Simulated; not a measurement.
# V_K (0) in a 54-atom cell of K2TiF6 (P-3m1)

How does the lattice of K2TiF6 (P-3m1) respond to V_K at charge 0, and which states lie at the filling edge? The model is a cell of 54 host atoms with 1 K taken out.

Method: plane-wave PAW DFT, PBEsol and r2SCAN; relaxation and single points of a defect supercell.

## Step 1: Set-up

The cell holds 53 atoms: 11 K, 6 Ti and 36 F. Cell: a = 9.892 Å, b = 9.892 Å, c = 9.271 Å, α = 90.0°, β = 90.0°, γ = 120.0°. It derives from K2TiF6 (space group P-3m1). Nearest the centre at fractional (0.667, 0.667, 0.650): F44 at 2.81 Å, F37 at 2.81 Å, F41 at 2.81 Å, F51 at 2.88 Å, F50 at 2.88 Å, F46 at 2.88 Å, F47 at 2.88 Å, F49 at 2.88 Å.

The host's dielectric constants go in as inputs: (2.35, 2.35, 2.30) for the electrons alone, (9.46, 9.46, 10.69) with the ions, from a response run on this crystal (DFPT, PBEsol) at that run's own cell.

The cell's shortest repeat is 9.3 Å.

The total moment is held at 1 μB.

## Step 2: Relaxing the atoms, PBEsol

Random displacements of about 0.05 Å break the site symmetry at the start, so that the relaxation can reach a distorted minimum if there is one. Forces are taken at one point at (¼, ¼, ¼). The electron count is odd, so at least one spin is unpaired; this run locks the moment at 1 μB.

Contents of q0_M1.relax/input.yaml:

```yaml
crystal:
  lattice:
    - [8.56710139, 4.94621829, 0.0]
    - [-8.56710139, 4.94621829, 0.0]
    - [0.0, 0.0, 9.27079575]
  atoms:
    - { symbol: K, position: [0.0, 0.66666667, 0.34990606] }
    - { symbol: K, position: [0.33333333, 0.33333333, 0.34990606] }
    - { symbol: K, position: [0.66666667, 0.0, 0.34990606] }
    - { symbol: K, position: [0.0, 0.33333333, 0.15009394] }
    - { symbol: K, position: [0.33333333, 0.0, 0.15009394] }
    - { symbol: K, position: [0.66666667, 0.66666667, 0.15009394] }
    - { symbol: Ti, position: [0.0, 0.0, 0.0] }
    - { symbol: Ti, position: [0.33333333, 0.66666667, 0.0] }
    - { symbol: Ti, position: [0.66666667, 0.33333333, 0.0] }
    - { symbol: F, position: [0.15707123, 0.0, 0.38727706] }
    - { symbol: F, position: [0.49040457, 0.66666667, 0.38727706] }
    - { symbol: F, position: [0.8237379, 0.33333333, 0.38727706] }
    - { symbol: F, position: [0.0, 0.15707123, 0.38727706] }
    - { symbol: F, position: [0.33333333, 0.8237379, 0.38727706] }
    - { symbol: F, position: [0.66666667, 0.49040457, 0.38727706] }
    - { symbol: F, position: [0.1762621, 0.50959543, 0.38727706] }
    - { symbol: F, position: [0.50959543, 0.1762621, 0.38727706] }
    - { symbol: F, position: [0.84292877, 0.84292877, 0.38727706] }
    - { symbol: F, position: [0.15707123, 0.15707123, 0.11272294] }
    - { symbol: F, position: [0.49040457, 0.8237379, 0.11272294] }
    - { symbol: F, position: [0.8237379, 0.49040457, 0.11272294] }
    - { symbol: F, position: [0.1762621, 0.66666667, 0.11272294] }
    - { symbol: F, position: [0.50959543, 0.33333333, 0.11272294] }
    - { symbol: F, position: [0.84292877, 0.0, 0.11272294] }
    - { symbol: F, position: [0.0, 0.84292877, 0.11272294] }
    - { symbol: F, position: [0.33333333, 0.50959543, 0.11272294] }
    - { symbol: F, position: [0.66666667, 0.1762621, 0.11272294] }
    - { symbol: K, position: [0.0, 0.66666667, 0.84990606] }
    - { symbol: K, position: [0.33333333, 0.33333333, 0.84990606] }
    - { symbol: K, position: [0.66666667, 0.0, 0.84990606] }
    - { symbol: K, position: [0.0, 0.33333333, 0.65009394] }
    - { symbol: K, position: [0.33333333, 0.0, 0.65009394] }
    - { symbol: Ti, position: [0.0, 0.0, 0.5] }
    - { symbol: Ti, position: [0.33333333, 0.66666667, 0.5] }
    - { symbol: Ti, position: [0.66666667, 0.33333333, 0.5] }
    - { symbol: F, position: [0.15707123, 0.0, 0.88727706] }
    - { symbol: F, position: [0.49040457, 0.66666667, 0.88727706] }
    - { symbol: F, position: [0.8237379, 0.33333333, 0.88727706] }
    - { symbol: F, position: [0.0, 0.15707123, 0.88727706] }
    - { symbol: F, position: [0.33333333, 0.8237379, 0.88727706] }
    - { symbol: F, position: [0.66666667, 0.49040457, 0.88727706] }
    - { symbol: F, position: [0.1762621, 0.50959543, 0.88727706] }
    - { symbol: F, position: [0.50959543, 0.1762621, 0.88727706] }
    - { symbol: F, position: [0.84292877, 0.84292877, 0.88727706] }
    - { symbol: F, position: [0.15707123, 0.15707123, 0.61272294] }
    - { symbol: F, position: [0.49040457, 0.8237379, 0.61272294] }
    - { symbol: F, position: [0.8237379, 0.49040457, 0.61272294] }
    - { symbol: F, position: [0.1762621, 0.66666667, 0.61272294] }
    - { symbol: F, position: [0.50959543, 0.33333333, 0.61272294] }
    - { symbol: F, position: [0.84292877, 0.0, 0.61272294] }
    - { symbol: F, position: [0.0, 0.84292877, 0.61272294] }
    - { symbol: F, position: [0.33333333, 0.50959543, 0.61272294] }
    - { symbol: F, position: [0.66666667, 0.1762621, 0.61272294] }
  host:
    repeats: [1, 1, 2]
    atoms:
      - { symbol: K, position: [0.0, 0.66666667, 0.69981213] }
      - { symbol: K, position: [0.33333333, 0.33333333, 0.69981213] }
      # ... 25 more atoms of the perfect host
basis:
  ecutwfc: 420
  xc_grid: 2
hamiltonian:
  xc: pbesol
kpoints:
  mp_grid: { grid: [1, 1, 1], shift: [0.25, 0.25, 0.25] }
magnetization:
  spin_polarized: true
  initial_magnetization: 1
  spin_locking: { lock_magnetization: hard }
scf:
  occupations: { method: fixed }
  max_iter: 100
output:
  forces: true
  charged_corrections:
    epsilon: [2.35, 2.35, 2.3]
    static_epsilon: [9.46, 9.46, 10.69]
    defect_position: [0.666667, 0.666667, 0.650094]
relax:
  f_tol: 0.02
  max_steps: 80
  random_displacement: { amplitude: 0.05, seed: 8945 }
checkpoint:
  write: "../q0_M1.relax.run"
  compress: false
  write_wavefunctions: true
  write_every: 100000
```

Launch:

```bash
$ dft run input.yaml --threads 4 --pin off --max-ram 7536MiB --backend cpu --events-out ev --progress --plain --runs-dir out
```

Numbers of over 12 decimals in the logs are rounded to 6 here.

Log:

```text
[... repeated set-up lines and file paths are left out, and long positions are rounded to six places ...]
Engine: dft, aarch64-unknown-linux-gnu
Pseudopotentials: kind: paw
Pseudopotential: K, paw, valence charge 9, recommended cutoff 420 eV (normal), K.paw
Pseudopotential: Ti, paw, valence charge 12, recommended cutoff 420 eV (normal), Ti.paw
Pseudopotential: F, paw, valence charge 7, recommended cutoff 420 eV (normal), F.paw
Functional definition: PBEsol
  exchange = pbesol_x
  correlation = pbesol_c
Crystal: 53 atoms, lattice volume = 785.695 Å³
Basis set: ecut = 420 eV, 15427 PW (Γ), exchange–correlation on 144×144×128 points (8 copies of the dense FFT grid, shifted against one another)
Bands: 265, of which v1, the nominal top of the filled ones, is band 212 counted from 1 (211 counted from 0)
Symmetry: 1 space group operations
k-points: 1
Non-local potential: K, projectors of the file, l = 0: 3, l = 1: 2, l = 2: 2
Non-local potential: Ti, projectors of the file, l = 0: 3, l = 1: 2, l = 2: 3, l = 3: 1
Non-local potential: F, projectors of the file, l = 0: 2, l = 1: 2, l = 2: 1
PAW form: soft (Blöchl's): semilocal exchange-correlation on the pseudo side does not see the compensation charge
PAW frozen core: K, regenerated for the run's functional, and the local potential with it (the file was generated under x = pbe(κ = 0.804, μ = 0.219515), c = pbe(β = 0.066725))
PAW frozen core: Ti, regenerated for the run's functional, and the local potential with it (the file was generated under x = pbe(κ = 0.804, μ = 0.219515), c = pbe(β = 0.066725))
PAW frozen core: F, regenerated for the run's functional, and the local potential with it (the file was generated under x = pbe(κ = 0.804, μ = 0.219515), c = pbe(β = 0.066725))
PAW one-centre angular grid: K, 110 points (default); XC on 64 Gauss nodes
PAW one-centre angular grid: Ti, 590 points (default); XC on 64 Gauss nodes
PAW one-centre angular grid: F, 110 points (default); XC on 64 Gauss nodes
Initial density: superposition of atomic densities (chi_scale 0.1, normalization cell, long waves kept (reshape's long-wave potential 0.44 eV rms))
Starting moments: Σ|m| = 1 μB on 53 of 53 sites
Initial wavefunctions: pseudopotential atomic-orbital guess
Functional: x = pbesol(κ = 0.804, μ = 0.123457), c = pbesol(β = 0.046)
SCF iter   1: F=—  HF=-60449.427246 eV  |F-HF|=—  |Δ(HF+E_count)|=         —  Δρ=8.50e-2 (↑8.15e-2 ↓8.50e-2)  dr2=2.47e2  dr2_m=3.53e-1  M=1.000 μB ∫|m|=1.076 μB  β_m=0.30  ethr=3.10e-3  ⟨swp⟩=4.0  Hψ=1754  notcnv=0  defer=88
preconditioner: auto → Resta (q_TF=auto, 2.461 Å⁻¹)  ε∞=4.6  [insulator: Δε(μ)=0.030 eV  Ē_g=13.061 eV  n_scr=198 (ndim 8)  ℏωp=24.9 eV  f_vac=0.028  ε∞_Penn≈4.6]
spin=Collinear: Resta preconditioning applied to the charge; magnetization (m = ρ↑ − ρ↓) channel mixes plain (no charge-response kernel on spin).
[...]
SCF iter   4: F=—  HF=-60407.100402 eV  |F-HF|=—  |Δ(HF+E_count)|=    3.13e0  Δρ=2.09e-2 (↑1.09e-2 ↓2.09e-2)  dr2=9.28e0  dr2_m=3.53e-1  M=1.000 μB ∫|m|=1.140 μB  β_m=0.54  ethr=3.10e-3  ⟨swp⟩=2.0  Hψ=812  notcnv=0  defer=94
SCF iter   5: F=—  HF=-60405.017303 eV  |F-HF|=—  |Δ(HF+E_count)|=    2.08e0  Δρ=2.59e-2 (↑7.17e-3 ↓2.59e-2)  dr2=7.34e0  dr2_m=9.77e-1  M=1.000 μB ∫|m|=1.201 μB  β_m=0.49  ethr=2.19e-3  ⟨swp⟩=3.0  Hψ=938  notcnv=0  defer=88
SCF iter   6: F=—  HF=-60404.629711 eV  |F-HF|=—  |Δ(HF+E_count)|=   3.88e-1  Δρ=1.82e-2 (↑4.93e-3 ↓1.82e-2)  dr2=3.75e0  dr2_m=5.07e-1  M=1.000 μB ∫|m|=1.193 μB  β_m=0.52  ethr=1.73e-3  ⟨swp⟩=2.0  Hψ=802  notcnv=0  defer=91
SCF iter   7: F=—  HF=-60404.339657 eV  |F-HF|=—  |Δ(HF+E_count)|=   2.90e-1  Δρ=1.67e-2 (↑4.05e-3 ↓1.67e-2)  dr2=2.83e0  dr2_m=4.14e-1  M=1.000 μB ∫|m|=1.187 μB  β_m=0.45  ethr=8.85e-4  ⟨swp⟩=2.5  Hψ=946  notcnv=0  defer=94
SCF iter   8: F=—  HF=-60404.158768 eV  |F-HF|=—  |Δ(HF+E_count)|=   1.81e-1  Δρ=1.32e-2 (↑2.50e-3 ↓1.32e-2)  dr2=1.59e0  dr2_m=3.22e-1  M=1.000 μB ∫|m|=1.183 μB  β_m=0.50  ethr=6.70e-4  ⟨swp⟩=2.0  Hψ=640  notcnv=0  defer=96
SCF iter   9: F=—  HF=-60404.169308 eV  |F-HF|=—  |Δ(HF+E_count)|=   1.05e-2  Δρ=1.32e-2 (↑2.88e-3 ↓1.32e-2)  dr2=1.90e0  dr2_m=2.83e-1  M=1.000 μB ∫|m|=1.182 μB  β_m=0.43  ethr=3.77e-4  ⟨swp⟩=2.5  Hψ=638  notcnv=0  defer=102
[...]
SCF iter  93: F=—  HF=-60404.073446 eV  |F-HF|=—  |Δ(HF+E_count)|=   5.71e-6  Δρ=2.21e-3 (↑8.54e-6 ↓2.21e-3)  dr2=3.52e-2  dr2_m=8.78e-3  M=1.000 μB ∫|m|=1.149 μB  β_m=0.00  ethr=1.22e-6  ⟨swp⟩=1.0  Hψ=437  notcnv=0  defer=91
SCF iter  94: F=—  HF=-60404.073532 eV  |F-HF|=—  |Δ(HF+E_count)|=   8.55e-5  Δρ=5.54e-3 (↑1.33e-5 ↓5.54e-3)  dr2=1.86e-1  dr2_m=5.52e-2  M=1.000 μB ∫|m|=1.152 μB  β_m=0.00  ethr=1.22e-6  ⟨swp⟩=1.0  Hψ=437  notcnv=0  defer=91  recentre
SCF iter  95: F=—  HF=-60404.073448 eV  |F-HF|=—  |Δ(HF+E_count)|=   8.34e-5  Δρ=1.65e-3 (↑8.03e-6 ↓1.65e-3)  dr2=1.92e-2  dr2_m=4.87e-3  M=1.000 μB ∫|m|=1.149 μB  β_m=0.00  ethr=1.22e-6  ⟨swp⟩=1.0  Hψ=437  notcnv=0  defer=91
SCF iter  96: F=—  HF=-60404.073447 eV  |F-HF|=—  |Δ(HF+E_count)|=   1.89e-6  Δρ=1.20e-3 (↑7.97e-6 ↓1.20e-3)  dr2=9.78e-3  dr2_m=2.61e-3  M=1.000 μB ∫|m|=1.148 μB  β_m=0.00  ethr=1.22e-6  ⟨swp⟩=1.0  Hψ=437  notcnv=0  defer=91
SCF iter  97: F=—  HF=-60404.073440 eV  |F-HF|=—  |Δ(HF+E_count)|=   6.35e-6  Δρ=9.21e-4 (↑7.48e-6 ↓9.21e-4)  dr2=5.21e-3  dr2_m=1.53e-3  M=1.000 μB ∫|m|=1.148 μB  β_m=0.00  ethr=1.22e-6  ⟨swp⟩=1.0  Hψ=437  notcnv=0  defer=91
SCF iter  98: F=—  HF=-60404.073439 eV  |F-HF|=—  |Δ(HF+E_count)|=   1.00e-6  Δρ=9.26e-4 (↑7.35e-6 ↓9.26e-4)  dr2=5.21e-3  dr2_m=1.55e-3  M=1.000 μB ∫|m|=1.148 μB  β_m=0.00  ethr=1.22e-6  ⟨swp⟩=1.0  Hψ=975  notcnv=0
SCF iter  99: F=—  HF=-60404.073438 eV  |F-HF|=—  |Δ(HF+E_count)|=   9.70e-7  Δρ=9.13e-4 (↑7.51e-6 ↓9.13e-4)  dr2=5.00e-3  dr2_m=1.50e-3  M=1.000 μB ∫|m|=1.148 μB  β_m=0.00  ethr=1.22e-6  ⟨swp⟩=1.0  Hψ=975  notcnv=0
SCF iter 100: F=—  HF=-60404.073439 eV  |F-HF|=—  |Δ(HF+E_count)|=   1.26e-6  Δρ=9.34e-4 (↑6.33e-6 ↓9.34e-4)  dr2=5.22e-3  dr2_m=1.57e-3  M=1.000 μB ∫|m|=1.148 μB  β_m=0.00  ethr=1.18e-6  ⟨swp⟩=1.0  Hψ=975  notcnv=0
Error: did not converge after 100 iterations: dr2 = 5.22e-3 (threshold 1.00e-5), under the density mixer `msr1`, which `scf.mixing.algorithm: auto` chose by the deck's other keys (a typed `msr1` with `scf.mixing.negative_modes: turned` turns such directions [...]
```

Wall time 3.9 min (4 threads of Arm Neoverse N1, shared host); peak memory 2.1 GiB.

In the SCF lines HF is the Harris–Foulkes energy and dr2 the Hartree energy of the density residual, in eV; the loop may stop once dr2 is under the threshold and the program's other checks hold. Hψ counts applications of the Hamiltonian.

Residual by cycle:

cycle, log10 residual and a bar from the least value:
```
        1        2.4 ##############################
       10        0.5 ##################
       19       -1.2 #######
       28       -0.8 ##########
       37       -1.9 ##
       46       -1.6 ####
       55       -1.9 ##
       64       -2.0 ##
       73       -1.5 #####
       82       -0.9 #########
       91       -1.9 ##
      100       -2.3
```

No converged result was reached; the numbers in the log don't describe the system.

After 100 cycles the residual stands at 0.0052, against 0.0052 at cycle 51 and a least value of 0.0050. The cap of 100 cycles in the input ended the loop.

The program's message: “Error: did not converge after 100 iterations: dr2 = 5.22e-3 (threshold 1.00e-5), under the density mixer `msr1`, which `scf.mixing.algorithm: auto` chose by the deck's other keys (a typed `msr1` with …”

## Step 3: Geometry

Random displacements of about 0.05 Å break the site symmetry at the start, so that the relaxation can reach a distorted minimum if there is one. Forces are taken at one point at (¼, ¼, ¼). The electron count is odd, so at least one spin is unpaired; this run locks the moment at 1 μB.

Run again with a Fermi–Dirac width of 0.01 eV in place of fixed occupations.

q0_M1.relax_smeared/input.yaml, as its differences from q0_M1.relax/input.yaml of step 2:

```diff
@@ -77,3 +77,3 @@
 scf:
-  occupations: { method: fixed }
+  occupations: { method: fermi_dirac, width: 0.01 }
   max_iter: 100
@@ -90,3 +90,3 @@
 checkpoint:
-  write: "../q0_M1.relax.run"
+  write: "../q0_M1.relax_smeared.run"
   compress: false
```

Log:

```text
[...]
Crystal: 53 atoms, lattice volume = 785.695 Å³
Basis set: ecut = 420 eV, 15427 PW (Γ), exchange–correlation on 144×144×128 points (8 copies of the dense FFT grid, shifted against one another)
Bands: 265, of which v1, the nominal top of the filled ones, is band 212 counted from 1 (211 counted from 0)
Symmetry: 1 space group operations
k-points: 1
[...]
Starting moments: Σ|m| = 1 μB on 53 of 53 sites
[...]
SCF iter   1: F=—  HF=-60435.359463 eV  |F-HF|=—  |Δ(HF+E_count)|=         —  Δρ=6.65e-2 (↑6.46e-2 ↓6.65e-2)  dr2=1.35e2  dr2_m=1.19e-1  M=1.000 μB ∫|m|=1.024 μB  β_m=0.30  ethr=3.10e-3  ⟨swp⟩=5.0  Hψ=2060  notcnv=0  defer=46
[...]
spin=Collinear: Kerker preconditioning applied to the charge; magnetization (m = ρ↑ − ρ↓) channel mixes plain (no charge-response kernel on spin).
SCF iter   2: F=—  HF=-60404.619053 eV  |F-HF|=—  |Δ(HF+E_count)|=    3.07e1  Δρ=3.21e-2 (↑3.05e-2 ↓3.21e-2)  dr2=4.73e1  dr2_m=8.37e-2  M=1.000 μB ∫|m|=1.036 μB  β_m=0.44  ethr=3.10e-3  ⟨swp⟩=3.0  Hψ=1000  notcnv=0  defer=88
[...]
SCF iter  23: F=-60404.086279 eV  HF=-60404.086279 eV  |F-HF|=1.54e-7  |Δ(HF+E_count)|=   3.92e-8  Δρ=3.97e-6 (↑1.03e-6 ↓3.97e-6)  dr2=1.79e-7  dr2_m=2.59e-8  M=1.000 μB ∫|m|=1.139 μB  ethr=2.71e-10  ⟨swp⟩=2.0  Hψ=958  notcnv=0
SCF 1 converged in 23 iterations: F = -60404.086279 eV  dr2 = 1.79e-7
[...]
relax step   1: F+E_penalty+E_count = -60404.08627914 eV  Δ(F+E_penalty+E_count) = +0.000e0 eV  max|allowed force component| = 1.903e0 eV/Å  Δτ_max = 0.0000 Å  (23 SCF iters, dr2 threshold 1.00e-5 eV, accepted)
[... the SCF cycles and remarks between the steps are left out from here to the last step ...]
relax step   2: F+E_penalty+E_count = -60404.59851160 eV  Δ(F+E_penalty+E_count) = -5.122e-1 eV  max|allowed force component| = 8.300e-1 eV/Å  Δτ_max = 0.1944 Å  (14 SCF iters, dr2 threshold 1.00e-4 eV, accepted)
relax step   3: F+E_penalty+E_count = -60404.78246432 eV  Δ(F+E_penalty+E_count) = -1.840e-1 eV  max|allowed force component| = 1.358e-1 eV/Å  Δτ_max = 0.1924 Å  (16 SCF iters, dr2 threshold 4.31e-5 eV, accepted)
relax step   4: F+E_penalty+E_count = -60404.80077440 eV  Δ(F+E_penalty+E_count) = -1.831e-2 eV  max|allowed force component| = 5.716e-2 eV/Å  Δτ_max = 0.0642 Å  (12 SCF iters, dr2 threshold 1.15e-6 eV, accepted)
relax step   5: F+E_penalty+E_count = -60404.80173082 eV  Δ(F+E_penalty+E_count) = -9.564e-4 eV  max|allowed force component| = 3.197e-2 eV/Å  Δτ_max = 0.0237 Å  (12 SCF iters, accepted)
SCF iter   1: F=—  HF=-60404.802488 eV  |F-HF|=—  |Δ(HF+E_count)|=         —  Δρ=3.26e-4 (↑2.58e-4 ↓3.26e-4)  dr2=1.97e-3  dr2_m=7.32e-5  M=1.000 μB ∫|m|=1.142 μB  β_m=0.65  ethr=7.14e-6  ⟨swp⟩=4.5  Hψ=1113  notcnv=0  defer=70
[...]
SCF iter  11: F=-60404.802039 eV  HF=-60404.802039 eV  |F-HF|=1.70e-9  |Δ(HF+E_count)|=   1.19e-9  Δρ=4.30e-7 (↑5.14e-8 ↓4.30e-7)  dr2=1.94e-9  dr2_m=3.33e-10  M=1.000 μB ∫|m|=1.142 μB  ethr=2.26e-12  ⟨swp⟩=1.0  Hψ=1068  notcnv=0
the starting moments were not kept: 3 of 53 ended reversed and 0 kept their direction, counting a site from 0.1 of the cell's largest site moment. [...]
SCF 6 converged in 11 iterations: F = -60404.802039 eV  dr2 = 1.94e-9
relax step   6: F+E_penalty+E_count = -60404.80203933 eV  Δ(F+E_penalty+E_count) = -3.085e-4 eV  max|allowed force component| = 4.289e-3 eV/Å  Δτ_max = 0.0090 Å  (11 SCF iters, accepted)
NSCF: frozen V_eff on 1 k-points
the band table was solved once a step of the walk had ended and its energy, with any forces and stress, was formed, with the checks that follow a solve (2066 applications of the Hamiltonian). They found nothing against the state; [...]
SCF converged after 11 iterations
Stability checked in part: among states of this total moment the steps that led to this state did not find it unstable. No probe was made; neither looks for a lower state of another moment (fixed_total_moment; see scf.lower_state_search)
Magnetization: 1.0000 μB (212.0000 up, 211.0000 down)
Absolute magnetization: 1.1421 μB (∫|ρ↑−ρ↓|, with the PAW one-centre terms)
[...]
Per-site moments (μB) at R_I (Å): [(-0.000266016, 1.152768), (-0.000271124, 1.151165), (-0.00026545, 1.152493), [... 50 left out ...]
Free energy (F): -60404.802039 eV
[...]
Internal energy: -60404.782749 eV  (E = F + TS)
E sigma→0 (E₀):  -60404.792394 eV
Entropy (-TS):   -0.019290 eV (-0.364 meV/atom)
Fermi energy:    1.194539 (↑ 3.673040, ↓ 1.194539) eV
[...]
--- Forces (eV/Å), atoms counted from 1 ---
  atom   1  K      0.00031512    -0.00038730    -0.00006184
  atom   2  K     -0.00032830    -0.00043315     0.00062200
  [... 12 atoms left out ...]
  atom  15  F      0.00003130     0.00034539    -0.00032984
  [... 21 atoms left out ...]
  atom  37  F      0.00037818     0.00057703     0.00069939
  [... 3 atoms left out ...]
  atom  41  F      0.00060332     0.00028269     0.00068616
  [... 2 atoms left out ...]
  atom  44  F     -0.00025131    -0.00008387     0.00067804
  [... 1 atom left out ...]
  atom  46  F      0.00041249    -0.00008935     0.00012905
  atom  47  F     -0.00131239    -0.00133047     0.00008509
  [... 1 atom left out ...]
  atom  49  F      0.00050766     0.00060953    -0.00024446
  atom  50  F      0.00067933    -0.00009540     0.00000718
  atom  51  F      0.00073971    -0.00083295    -0.00016773
  atom  52  F     -0.00068279     0.00052714     0.00026736
  [... 1 atom left out ...]
  max |Σ_I F_I| component: 6.80e-6 eV/Å
--- Band table (eV) ---
[...]
--- Relaxed structure (6 steps of the walk, 6 accepted, 0 SCFs on fresh bases) ---
  F+E_penalty+E_count = -60404.80203933 eV   max|allowed force component| = 4.289e-3 eV/Å
  atoms:
    - { symbol: K, position: [-0.003497, 0.666274, 0.353309] }
    - { symbol: K, position: [0.336226, 0.336274, 0.352830] }
    [... 12 atoms left out ...]
    - { symbol: F, position: [0.666177, 0.482721, 0.381416] }
    [... 21 atoms left out ...]
    - { symbol: F, position: [0.485662, 0.666701, 0.894521] }
    [... 3 atoms left out ...]
    - { symbol: F, position: [0.666626, 0.485748, 0.894597] }
    [... 2 atoms left out ...]
    - { symbol: F, position: [0.847333, 0.847273, 0.894943] }
    [... 1 atom left out ...]
    - { symbol: F, position: [0.483501, 0.828361, 0.608917] }
    - { symbol: F, position: [0.828427, 0.483590, 0.608947] }
    [... 1 atom left out ...]
    - { symbol: F, position: [0.504773, 0.321612, 0.609717] }
    - { symbol: F, position: [0.849433, 0.011311, 0.609152] }
    - { symbol: F, position: [0.011394, 0.849586, 0.609263] }
    - { symbol: F, position: [0.321674, 0.504753, 0.609435] }
    [... 1 atom left out ...]
```

Elapsed: 7.9 min, on 4 threads; peak memory 2.5 GiB; 30 min of CPU time.

Relaxation path:

| step | energy less that of the first step (eV) | largest force component (eV/Å) |
| --- | --- | --- |
| 1 | 0.0000 | 1.9034 |
| 2 | -0.5122 | 0.8300 |
| 3 | -0.6962 | 0.1358 |
| 4 | -0.7145 | 0.0572 |
| 5 | -0.7155 | 0.0320 |
| 6 | -0.7158 | 0.0043 |

The atoms that moved most (Å, from the sites as typed, ahead of the random displacement):

| atom | dx | dy | dz | length |
| --- | --- | --- | --- | --- |
| K30 | 0.180 | -0.104 | -0.131 | 0.245 |
| K28 | -0.179 | -0.103 | -0.131 | 0.244 |
| K29 | -0.001 | 0.208 | -0.128 | 0.244 |
| F47 | 0.099 | -0.009 | -0.036 | 0.106 |
| F46 | -0.098 | -0.010 | -0.036 | 0.105 |
| F51 | 0.041 | 0.091 | -0.033 | 0.105 |
| F50 | -0.041 | 0.090 | -0.034 | 0.104 |
| F49 | 0.060 | -0.080 | -0.029 | 0.104 |

The largest force component ends at 0.0043 eV/Å, within the tolerance of 0.02 eV/Å. The energy fell by 0.72 eV, counted from the randomly displaced start.

The atoms nearest to the centre after the run:

| atom | distance (Å) |
| --- | --- |
| F41 | 2.888 |
| F37 | 2.888 |
| F44 | 2.889 |
| F50 | 2.979 |
| F51 | 2.979 |
| F47 | 2.981 |
| F46 | 2.981 |
| F52 | 2.981 |
| F49 | 2.982 |

(Continued in part 2 of 2.)

[Logs are printed without paths, hosts, clocks, repeated set-up lines and the standing remarks that a program may print on its own settings, such as how far it seeks lower states.]

[Hosts, paths, dates, database ids (printed as entryN), source tags and the programs' standing remarks are cut or masked in the printed files.]

[A defect's name tells the site on which it was built; relaxed atoms can leave that site.]

[For some hosts the program warned that the k-mesh of the response run may be too coarse for force constants and the static dielectric constant; such warnings are not shown here.]
